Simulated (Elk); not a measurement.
**Fe3RhN: magneto-optical Kerr spectrum**

Aim: the polar Kerr rotation of Fe3RhN from the optical conductivity tensor.

Program: Elk 11.2.3 (patched build). Level of theory: PBE; all-electron APW+lo, Dirac cores, scalar-relativistic bands with second-variational spin-orbit coupling. Results are calculated unless marked as measured.

### 1. The structure

The structure is cubic, space group Pm-3m (No. 221). The conventional cell has a = 3.839 Å, b = 3.839 Å, c = 3.839 Å, α = 90.00°, β = 90.00°, γ = 90.00°. Nearest to Fe lie 2 N at 1.92 Å. Nearest to Rh lie 12 Fe at 2.71 Å. Nearest to N lie 6 Fe at 1.92 Å. Farther neighbours and most contacts between anions are not listed.

The cell comes from a database of computed structures and need not be the stable phase.

### 2. Ground state with spin–orbit coupling

In a ferromagnet the Kerr effect comes from exchange splitting and spin–orbit coupling together. The parallel order is imposed here; no other order was tried.

In this input [111] lies along z, the axis of the moments and of the light.

Moments are seeded by fields in the spheres (the last three columns under atoms), set against the wanted direction and reduced each loop.

The input, elk.in:

```
tasks
  0
  15

xctype
  20

rgkmax
  7.0

nempty
  14

swidth
  0.002

reducebf
  0.5

epsengy
  1e-05

maxscl
  100

lmaxi
  3

spinpol
  .true.

spinorb
  .true.

cmagz
  .true.

sppath
  './'

avec
  5.72221835436 -1.53326378696 4.18895456739
  -1.53326378696 5.72221835436 4.18895456739
  -4.18895456739 -4.18895456739 4.18895456739

atoms
  3
  'Fe.in'
  3
  0.0000000000 0.5000000000 0.5000000000   0.000000 0.000000 -0.140000
  0.5000000000 0.5000000000 0.0000000000   0.000000 0.000000 -0.140000
  0.5000000000 0.0000000000 0.5000000000   0.000000 0.000000 -0.140000
  'Rh.in'
  1
  0.0000000000 0.0000000000 0.0000000000   0.000000 0.000000 0.000000
  'N.in'
  1
  0.5000000000 0.5000000000 0.5000000000   0.000000 0.000000 0.000000

ngridk
  6 6 6
```

On the command line:

```bash
> OMP_NUM_THREADS=4 elk
```

Numbers of over 12 decimals in the logs are rounded to 6 here.

The program printed:

```text
Warning(chksvso): spin-orbit splittings by the second variation are low [figures from our tests cut]: local-orbitals by j (lorbdm 7 and 8, zora) mend levels alone

--- INFO.OUT ---
┌─────────────────────────┐
│ Elk code version 11.2.3 │
└─────────────────────────┘

All units are atomic (Hartree, Bohr, etc.)

┌─────────────────────────────────────────────────┐
│ Ground-state run starting from atomic densities │
└─────────────────────────────────────────────────┘

Lattice vectors :
   5.722218354      -1.533263787       4.188954567
  -1.533263787       5.722218354       4.188954567
  -4.188954567      -4.188954567       4.188954567

Species : 1 (Fe)
 parameters loaded from : Fe.in
 name : iron
 nuclear charge    :   -26.00000000
 electronic charge :    26.00000000
 atomic mass :    101799.2075
 muffin-tin radius :    2.044423469
 number of radial points in muffin-tin :    993
 inner part over the whole radius :   0.9902060267E-02
 number on inner part of muffin-tin    :    697
 approximate nuclear radius :   0.7160107270E-04
 number of mesh points to nuclear radius :    335
 atomic positions (lattice), magnetic fields (Cartesian) :
  1 :   0.00000000  0.50000000  0.50000000    0.00000000  0.00000000 -0.14000000
  2 :   0.50000000  0.50000000  0.00000000    0.00000000  0.00000000 -0.14000000
  3 :   0.50000000  0.00000000  0.50000000    0.00000000  0.00000000 -0.14000000

Species : 2 (Rh)
 parameters loaded from : Rh.in
 name : rhodium
 nuclear charge    :   -45.00000000
 electronic charge :    45.00000000
 atomic mass :    187585.2511
 muffin-tin radius :    2.600000000
 number of radial points in muffin-tin :   1193
 inner part over the whole radius :   0.9931673392E-02
 number on inner part of muffin-tin    :    849
 approximate nuclear radius :   0.8524867730E-04
 number of mesh points to nuclear radius :    423
 atomic positions (lattice), magnetic fields (Cartesian) :
  1 :   0.00000000  0.00000000  0.00000000    0.00000000  0.00000000  0.00000000

Species : 3 (N)
 parameters loaded from : N.in
 name : nitrogen
 nuclear charge    :   -7.000000000
 electronic charge :    7.000000000
 atomic mass :    25532.65216
 muffin-tin radius :    1.533317602
 number of radial points in muffin-tin :    593
 inner part over the whole radius :   0.9932380813E-02
 number on inner part of muffin-tin    :    405
 approximate nuclear radius :   0.4939692610E-04
 number of mesh points to nuclear radius :    171
 atomic positions (lattice), magnetic fields (Cartesian) :
  1 :   0.50000000  0.50000000  0.50000000    0.00000000  0.00000000  0.00000000

Total number of atoms per unit cell :    5
Total muffin-tin volume :    196.1022178
 ratio of muffin-tin to unit cell volume :   0.5134328748

Spin treatment :
 spin-polarised
 spin-orbit coupling
 global magnetic field (Cartesian) :    0.000000000       0.000000000       0.000000000
 collinear magnetisation in z-direction

Number of Bravais lattice symmetries :   48
Number of crystal symmetries         :    6
Crystal has inversion symmetry
Real symmetric eigensolver will be used

k-point grid :      6     6     6
k-point offset :    0.000000000       0.000000000       0.000000000
k-point set is reduced with full crystal symmetry group
Total number of k-points :       40

Muffin-tin radius times maximum |G+k| :    7.000000000
 using average radius
Maximum |G+k| for APW functions       :    3.409117028
Maximum (1/2)|G+k|²                   :    5.811039455
Maximum |G| for potential and density :    12.00000000
Constant for pseudocharge density :    8
 order of it for each species :   15  15  15
 order of it for pair densities of each species (exact exchange by exxq0 0: 15) :    9  15   4
Radial integration step length :    1

G-vector grid sizes :     28    28    28
Number of G-vectors :    11075

Maximum angular momentum used for
 APW functions            :    8
 outer part of muffin-tin :    6
 inner part of muffin-tin :    3

Number of empty states         :     70
Total number of valence states :    212
Total number of core states    :     60

Third-order local-orbitals added for an l without core states : T
Total number of local-orbitals :     95

Exchange-correlation functional :     20     0     0
 Perdew-Burke-Ernzerhof, Phys. Rev. Lett. 77, 3865 (1996)
 gradient requirement :    1
 generalised gradient approximation (GGA)

Smearing type :    3
 Fermi-Dirac
Smearing width :   0.2000000000E-02
Effective electronic temperature (K) :    631.5500496

Mixing type :    3
 Broyden mixing, J. Phys. A: Math. Gen. 17, L317 (1984)

Kohn-Sham potential initialised from atomic data

┌──────────────────────────────┐
│ Self-consistent loop started │
└──────────────────────────────┘

┌─────────────────┐
│ Loop number : 1 │
└─────────────────┘

Energies :
 Fermi                       :     0.259265
 sum of occupied eigenvalues :     -5100.8702843998
 electron kinetic            :      8901.8099491904
 core electron kinetic       :      8331.0231507082
 Coulomb                     :     -17246.725200306
 Coulomb potential           :     -13609.447407197
 nuclear-nuclear             :     -1288.7208638363
 electron-nuclear            :     -18347.349172442
 Hartree                     :      2389.3448359730
 Madelung                    :     -10442.001496707
 xc potential                :     -392.91922618879
 xc effective B-field        :    -0.242629
 external B-field            :      0.000000
 exchange                    :     -307.06989080129
 correlation                 :     -6.274693
 electron entropic           :    -0.21746018777440E-02
 total energy                :     -8658.2620096895
 (external B-field energy excluded from total)

Density of states at Fermi energy :    169.4948471
 (states/Hartree/unit cell)

Estimated indirect band gap :   0.2135302412E-03
 from k-point 21 to k-point 19
Estimated direct band gap   :   0.1770295784E-02
 at k-point 13

Charges :
 core                        :    60.00000000
 valence                     :    70.00000000
 interstitial                :    7.965595625
 muffin-tins (core leakage)
  species : 1 (Fe)
   atom 1                    :    24.72679140     ( -0.2165837127E-06)
   atom 2                    :    24.72679140     ( -0.2165837127E-06)
   atom 3                    :    24.72679140     ( -0.2165837127E-06)
  species : 2 (Rh)
   atom 1                    :    41.38051329     ( -0.3197982217E-06)
  species : 3 (N)
   atom 1                    :    6.473516899     (  0.2835111258E-05)
 total in muffin-tins        :    122.0344044
 total calculated charge     :    129.9995923
 total charge                :    130.0000000
 error                       :   0.4076951746E-03

Moments :
 interstitial                :  -0.9740500055E-01
 muffin-tins
  species : 1 (Fe)
   atom 1                    :    1.942961473
   atom 2                    :    1.942961473
   atom 3                    :    1.942961473
  species : 2 (Rh)
   atom 1                    :   0.2043604421
  species : 3 (N)
   atom 1                    :   0.2357065687E-01
 total in muffin-tins        :    6.056815517
 total moment                :    5.959410517

[... earlier loops left out ...]

┌──────────────────┐
│ Loop number : 25 │
└──────────────────┘

Energies :
 Fermi                       :     0.360219
 sum of occupied eigenvalues :     -5088.8113958316
 electron kinetic            :      8912.5441980844
 core electron kinetic       :      8330.5698723282
 Coulomb                     :     -17257.242732154
 Coulomb potential           :     -13593.317801472
 nuclear-nuclear             :     -1288.7208638363
 electron-nuclear            :     -18385.372436762
 Hartree                     :      2416.8505684450
 Madelung                    :     -10460.583831417
 xc potential                :     -407.61903588972
 xc effective B-field        :    -0.418757
 external B-field            :      0.000000
 exchange                    :     -307.45064964436
 correlation                 :     -6.273285
 electron entropic           :    -0.17260321854141E-02
 total energy                :     -8658.4241945200
 (external B-field energy excluded from total)

Density of states at Fermi energy :    133.4754178
 (states/Hartree/unit cell)

Estimated indirect band gap :   0.1890302315E-03
 from k-point 2 to k-point 21
Estimated direct band gap   :   0.2071052895E-02
 at k-point 1

Charges :
 core                        :    60.00000000
 valence                     :    70.00000000
 interstitial                :    7.506449083
 muffin-tins (core leakage)
  species : 1 (Fe)
   atom 1                    :    24.18477610     ( -0.2165847111E-06)
   atom 2                    :    24.18477610     ( -0.2165847111E-06)
   atom 3                    :    24.18477610     ( -0.2165847111E-06)
  species : 2 (Rh)
   atom 1                    :    44.12938072     ( -0.3204617975E-06)
  species : 3 (N)
   atom 1                    :    5.809841891     (  0.2884342777E-05)
 total in muffin-tins        :    122.4935509
 total calculated charge     :    129.9995580
 total charge                :    130.0000000
 error                       :   0.4419586631E-03

Moments :
 interstitial                :   0.3933687755E-01
 muffin-tins
  species : 1 (Fe)
   atom 1                    :    2.536350751
   atom 2                    :    2.536350751
   atom 3                    :    2.536350751
  species : 2 (Rh)
   atom 1                    :   0.8956980707
  species : 3 (N)
   atom 1                    :   0.1521878078E-01
 total in muffin-tins        :    8.519969105
 total moment                :    8.559305982

┌──────────────────────────────┐
│ Self-consistent loop stopped │
└──────────────────────────────┘

Wrote STATE.OUT
```

Wall time 17 min (4 threads of Arm Neoverse N1, shared host); peak memory 0.55 GiB.

Spin moment in the muffin-tin sphere by atom:

```tsv
atom	spin moment in the muffin-tin sphere (μB)
Fe1	2.54
Fe2	2.54
Fe3	2.54
Rh4	0.90
N5	0.02
```

This step gave:

* density of states at the Fermi level: 4.905 states/eV/cell
* moment between the spheres: 0.03934 μB
* magnetization: 8.559 μB
* final state: ferromagnetic

After 25 cycles the largest moment stands at 2.54 μB.

Orbital moment <L> in the sphere by atom:

```tsv
atom	x (μB)	y (μB)	z (μB)	size
Fe1	0.0115	-0.0031	0.0580	0.0592
Fe2	-0.0084	-0.0084	0.0580	0.0592
Fe3	-0.0031	0.0115	0.0580	0.0592
Rh4	0.0000	0.0000	0.0627	0.0627
N5	0.0000	0.0000	0.0030	0.0030
```

### 3. States and momentum matrix elements on a finer mesh

Optical spectra need more k points than the density, so the states are solved once on a finer mesh in the saved potential.

elk.in, as its differences from that of step 2:

```diff
@@ -1,4 +1,4 @@
 tasks
-  0
-  15
+  1
+  120
 
@@ -23,3 +23,3 @@
 maxscl
-  100
+  1
 
@@ -49,5 +49,5 @@
   3
-  0.0000000000 0.5000000000 0.5000000000   0.000000 0.000000 -0.140000
-  0.5000000000 0.5000000000 0.0000000000   0.000000 0.000000 -0.140000
-  0.5000000000 0.0000000000 0.5000000000   0.000000 0.000000 -0.140000
+  0.0000000000 0.5000000000 0.5000000000   0.000000 0.000000 -0.000140
+  0.5000000000 0.5000000000 0.0000000000   0.000000 0.000000 -0.000140
+  0.5000000000 0.0000000000 0.5000000000   0.000000 0.000000 -0.000140
   'Rh.in'
@@ -60,2 +60,2 @@
 ngridk
-  6 6 6
+  10 10 10
```

On the command line:

```bash
> OMP_NUM_THREADS=4 elk
```

The program printed:

```text
Warning(chksvso): spin-orbit splittings by the second variation are low [figures from our tests cut]: local-orbitals by j (lorbdm 7 and 8, zora) mend levels alone

--- INFO.OUT ---
┌─────────────────────────┐
│ Elk code version 11.2.3 │
└─────────────────────────┘

All units are atomic (Hartree, Bohr, etc.)

┌──────────────────────────────────────────┐
│ Ground-state run resuming from STATE.OUT │
└──────────────────────────────────────────┘

Lattice vectors :
   5.722218354      -1.533263787       4.188954567
  -1.533263787       5.722218354       4.188954567
  -4.188954567      -4.188954567       4.188954567

Species : 1 (Fe)
 muffin-tin radius :    2.044423469
 atomic positions (lattice), magnetic fields (Cartesian) :
  1 :   0.00000000  0.50000000  0.50000000    0.00000000  0.00000000  0.00000000
  2 :   0.50000000  0.50000000  0.00000000    0.00000000  0.00000000  0.00000000
  3 :   0.50000000  0.00000000  0.50000000    0.00000000  0.00000000  0.00000000

Species : 2 (Rh)
 muffin-tin radius :    2.600000000
 atomic positions (lattice), magnetic fields (Cartesian) :
  1 :   0.00000000  0.00000000  0.00000000    0.00000000  0.00000000  0.00000000

Species : 3 (N)
 muffin-tin radius :    1.533317602
 atomic positions (lattice), magnetic fields (Cartesian) :
  1 :   0.50000000  0.50000000  0.50000000    0.00000000  0.00000000  0.00000000

Total number of atoms per unit cell :    5
Total muffin-tin volume :    196.1022178
 ratio of muffin-tin to unit cell volume :   0.5134328748

Spin treatment :
 spin-polarised
 spin-orbit coupling
 global magnetic field (Cartesian) :    0.000000000       0.000000000       0.000000000
 collinear magnetisation in z-direction

Number of Bravais lattice symmetries :   48
[...]
electron-nuclear            :     -18385.506466333
 Hartree                     :      2416.9427634220
 Madelung                    :     -10460.649296364
 xc potential                :     -407.71196982480
 xc effective B-field        :    -0.424407
 external B-field            :      0.000000
 exchange                    :     -307.45834399499
 correlation                 :     -6.272851
 electron entropic           :    -0.16526102466756E-02
 total energy                :     -8658.4245803296
 (external B-field energy excluded from total)

Density of states at Fermi energy :    123.5076750
 (states/Hartree/unit cell)

Estimated indirect band gap :   0.2876443285E-03
 from k-point 1 to k-point 102
Estimated direct band gap   :   0.1116282896E-02
 at k-point 5

Charges :
 core                        :    60.00000000
 valence                     :    70.00000000
 interstitial                :    7.501366813
 muffin-tins (core leakage)
  species : 1 (Fe)
   atom 1                    :    24.18274921     ( -0.2165851463E-06)
   atom 2                    :    24.18274921     ( -0.2165851463E-06)
   atom 3                    :    24.18274921     ( -0.2165851463E-06)
  species : 2 (Rh)
   atom 1                    :    44.13534325     ( -0.3204621493E-06)
  species : 3 (N)
   atom 1                    :    5.815042304     (  0.2884342940E-05)
 total in muffin-tins        :    122.4986332
 total calculated charge     :    129.9995701
 total charge                :    130.0000000
 error                       :   0.4299131423E-03

Moments :
 interstitial                :   0.4139326083E-01
 muffin-tins
  species : 1 (Fe)
   atom 1                    :    2.553173877
   atom 2                    :    2.553173877
   atom 3                    :    2.553173877
  species : 2 (Rh)
   atom 1                    :   0.9125588624
  species : 3 (N)
   atom 1                    :   0.2027907221E-01
 total in muffin-tins        :    8.592359566
 total moment                :    8.633752826

┌──────────────────────────────┐
│ Self-consistent loop stopped │
└──────────────────────────────┘
```

The job ended after 5.9 min (4 threads; peak memory 1.1 GiB).

Read from the output:

| Item | Value |
| --- | --- |
| magnetization | 8.634 μB |
| largest moment | 2.553 μB |

### 4. Optics with a broadening of 0.20 eV

The broadening stands for the lifetime of the excited states; it lowers and widens the peaks.

elk.in, as its differences from that of step 3:

```diff
@@ -1,4 +1,4 @@
 tasks
-  1
-  120
+  121
+  122
 
@@ -14,3 +14,3 @@
 swidth
-  0.002
+  0.0075
 
@@ -23,3 +23,3 @@
 maxscl
-  1
+  100
 
@@ -36,2 +36,5 @@
   .true.
+
+intraband
+  .false.
 
@@ -61 +64,10 @@
   10 10 10
+
+wplot
+  240 100 0
+  0.00000 0.30000
+
+optcomp
+  1 1
+  1 2
+  3 3
```

On the command line:

```bash
> OMP_NUM_THREADS=4 elk
```

The program printed:

```text
┌─────────────────────────────────┐
│ Elk code version 11.2.3 started │
└─────────────────────────────────┘

Info(readinput): the functional depends on the density's gradient
 muffin-tin radial points multiplied by    2.00000
 (not where nrmtscf is given)

┌────────────────────┐
│ Current task : 121 │
└────────────────────┘

Info(checkmt): changed muffin-tin radius of species 1 (Fe) from   2.4000 to   2.0444
Info(checkmt): changed muffin-tin radius of species 3 (N) from   1.8000 to   1.5333

Info(dielectric):
 dielectric tensor written to EPSILON_ij.OUT
 optical conductivity written to SIGMA_ij.OUT
 for components
  i = 1, j = 1
  i = 1, j = 2
  i = 3, j = 3

┌────────────────────┐
│ Current task : 122 │
└────────────────────┘

Warning(chksvso): spin-orbit splittings by the second variation are low [figures from our tests cut]: local-orbitals by j (lorbdm 7 and 8, zora) mend levels alone

Info(dielectric):
 dielectric tensor written to EPSILON_ij.OUT
 optical conductivity written to SIGMA_ij.OUT
 for components
  i = 1, j = 1
  i = 1, j = 2

Info(moke):
 complex Kerr angle in degrees written to KERR.OUT

┌──────────────────┐
│ Elk code stopped │
└──────────────────┘
```

The job ended after 3.1 min (4 threads; peak memory 0.06 GiB; 13 min of CPU time).

Intraband term left out, so in a metal the low energies lack the Drude part. Polar Kerr angle against photon energy; values in degrees:

```tsv
photon energy (eV)	rotation	ellipticity
0.00	0	0
0.25	0.372	-0.122
0.50	0.415	0.0415
0.75	0.310	0.0385
1.00	0.391	-0.0478
1.25	0.508	0.108
1.50	0.326	0.183
1.75	0.278	0.146
2.00	0.304	0.0479
2.25	0.379	0.148
2.50	0.256	0.239
2.75	0.171	0.136
3.00	0.198	0.0196
3.25	0.291	0.0302
3.50	0.316	0.0554
3.75	0.375	0.119
4.00	0.320	0.187
4.25	0.257	0.0892
4.50	0.481	0.150
4.75	0.296	0.256
5.00	0.340	0.360
5.25	0.197	0.333
5.50	0.101	0.338
5.75	0.0408	0.167
6.00	0.122	0.138
6.25	0.186	0.107
6.50	0.253	0.229
6.75	0.0784	0.225
7.00	0.109	0.116
7.25	0.186	0.0743
7.50	0.262	0.0794
7.75	0.296	0.250
8.00	0.196	0.223
```

Intraband term left out, so in a metal the low energies lack the Drude part. Table of optical conductivity by photon energy:

```tsv
photon energy (eV)	Re sigma xx (S/cm)	Im sigma xx (S/cm)	Re sigma xy (S/cm)	Im sigma xy (S/cm)	Re sigma zz (S/cm)	Im sigma zz (S/cm)
0.0	3476	0	-274	0	3776	0
0.5	4047	-879	-201	-125	4097	-754
1.0	4608	-442	-164	-90.7	4591	-391
1.5	4726	-966	-86.7	-128	4736	-926
2.0	6346	-595	-119	-118	6340	-563
2.5	5790	405	6.04	-147	5779	425
3.0	5448	751	-34.7	-60.9	5451	762
3.5	5747	840	-47.9	-103	5747	851
4.0	5547	1732	18.4	-121	5542	1736
4.5	5047	1816	-2.80	-138	5057	1827
5.0	5072	1846	61.1	-114	5069	1875
5.5	4898	2410	79.8	-39.0	4904	2416
6.0	4214	2305	24.3	-26.9	4219	2321
6.5	4014	2408	38.5	-48.3	4017	2420
7.0	3717	2437	18.4	-17.8	3717	2445
7.5	3281	2249	10.1	-33.9	3283	2259
8.0	3067	2275	26.9	-21.8	3068	2285
```

[end of part 1 of 2]

[Logs and program files are shortened in this print: banners, set-up blocks, solver, clock and traceback lines can be left out without a mark of their own.]

[Logs are printed without paths, hosts, clocks, repeated set-up lines and the standing remarks that a program may print on its own settings, such as how far it seeks lower states.]

[Hosts, paths, dates, database ids (printed as entryN), source tags and the programs' standing remarks are cut or masked in the printed files.]

[Where a cell is said to come from a database of computed structures, the database is the Materials Project.]
